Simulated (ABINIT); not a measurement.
CdI2 (P-3m1): least direct gap against volume

The cell of CdI2 (P-3m1) is scaled evenly and the response computed anew at each volume, on one mesh. The atoms keep their fractional positions.

Cell: a, b, c = 4.244, 4.244, 6.859 Å (primitive vectors), 3 atoms.

Method: ABINIT 10.8.3, PBE, independent particles, k-mesh 9×9×5, Lorentzian half width 0.04 eV.

Launch of the response step: `optic optic.abi`. The series took 39.3 min in all, its band step included, on 4 threads of Intel(R) Xeon(R) Processor @ 2.70GHz (shared host).

| V/V₀ | V (Å³, primitive cell) | least direct gap (eV) |
| --- | --- | --- |
| 0.94 | 100.57 | 2.794 |
| 0.97 | 103.78 | 2.743 |
| 1.00 | 106.99 | 2.623 |
| 1.03 | 110.20 | 2.511 |
| 1.06 | 113.41 | ? |

For small changes the quantity should be close to linear in ln V.

Working, on the rows shown:

| x = ln(V/V₀) | y = least direct gap |
| --- | --- |
| -0.0618754 | 2.794 |
| -0.0304592 | 2.743 |
| 0 | 2.623 |
| 0.0295588 | 2.511 |

Means: x̄ = -0.015694, ȳ = 2.6677. Σ(x − x̄)(y − ȳ) = -0.01474, Σ(x − x̄)² = 0.004645. Slope = -0.01474 / 0.004645 = -3.173; intercept = ȳ − slope · x̄ = 2.618. The line misses the rows shown by at most 0.028 eV.

Q: What does the fit predict for the withheld row, and how well does it do?

A: At x = 0.058269 the line gives y = 2.4331 eV. The run gave 2.407 eV, so the extrapolation is off by 0.026 eV, 7 % of the range in the table.

Between the rows on either side of x = 0 the slope is (2.511 − 2.743) / (0.029559 − (-0.030459)) = -3.866. That is a volume deformation potential of -3.9 eV: the least direct gap on this mesh widens by 39 meV for each per cent of compression. The slopes between neighbouring rows jump (-1.6, -3.9, -3.8, -3.6), which marks a change of the band edge or numerical noise, so this slope is rough. The cell comes from an older database entry, whose edges can be off by a per cent or so. PBE gaps are as a rule too small. Spin-orbit coupling is left out.
